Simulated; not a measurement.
In doubt: masses and optical values from hybrid runs of this build are listed as unsure (in some of the runs), which bears on the screening that GW takes from such a start.

Two G0W0 runs on ThSO (P4/nmm).

```xyz
6
Lattice="3.9630 0.0000 0.0000 0.0000 3.9630 0.0000 0.0000 0.0000 6.7460" Properties=species:S:1:pos:R:3 pbc="T T T"
Th    0.0000    1.9815    1.3492
Th    1.9815    0.0000    5.3968
S     0.0000    1.9815    4.3647
S     1.9815    0.0000    2.3813
O     0.0000    0.0000    0.0000
O     1.9815    1.9815    0.0000
```

The cell and positions come from the Crystallography Open Database and are kept as given unless a step says otherwise. Spin-orbit coupling is left out unless a run names it. PAW set soft_2, made with PBE.

The first (start Hartree-Fock, 4×4×2 mesh, 441 empty bands, screening to 150 eV; 1 × NVIDIA H100 80GB HBM3 (shared by 3 runs) with 3 threads of AMD EPYC 7R13 (Zen 3), shared host) gave, on its mesh: starting gap 8.43 eV, G0W0 gap 3.74 eV, RPA ε∞ (mean) 2.95, 44 s.

The second gave: starting gap 1.18 eV, G0W0 gap 1.98 eV, RPA ε∞ (mean) 6.98, 15 s.

**Question.** What was changed in the input? Choose among start, files, mesh, bands and cutoff, frequency model or another key.

Changed: start from Hartree-Fock to LDA+U(Th-f,8). A jump of this size in the start, with ε∞ moving the other way, marks another functional. Other changes could give like numbers; this is the one that was made.

Limits: not at the basis limit; f levels unsure; no spin-orbit coupling; coarse k mesh.

[Paths, hosts, dates, memory and timing lines, banners, echoed tables and standing remarks are left out of the program output.]

[Logs are printed without paths, hosts, clocks, repeated set-up lines and the standing remarks that a program may print on its own settings, such as how far it seeks lower states.]

[Runs of the session that timed out or met a known fault of the program may be left out.]

[Cells called generated may have been cut or substituted from an entry of the Crystallography Open Database or the Materials Project.]

[Hosts, paths, dates, database ids (printed as entryN), source tags and the programs' standing remarks are cut or masked in the printed files.]
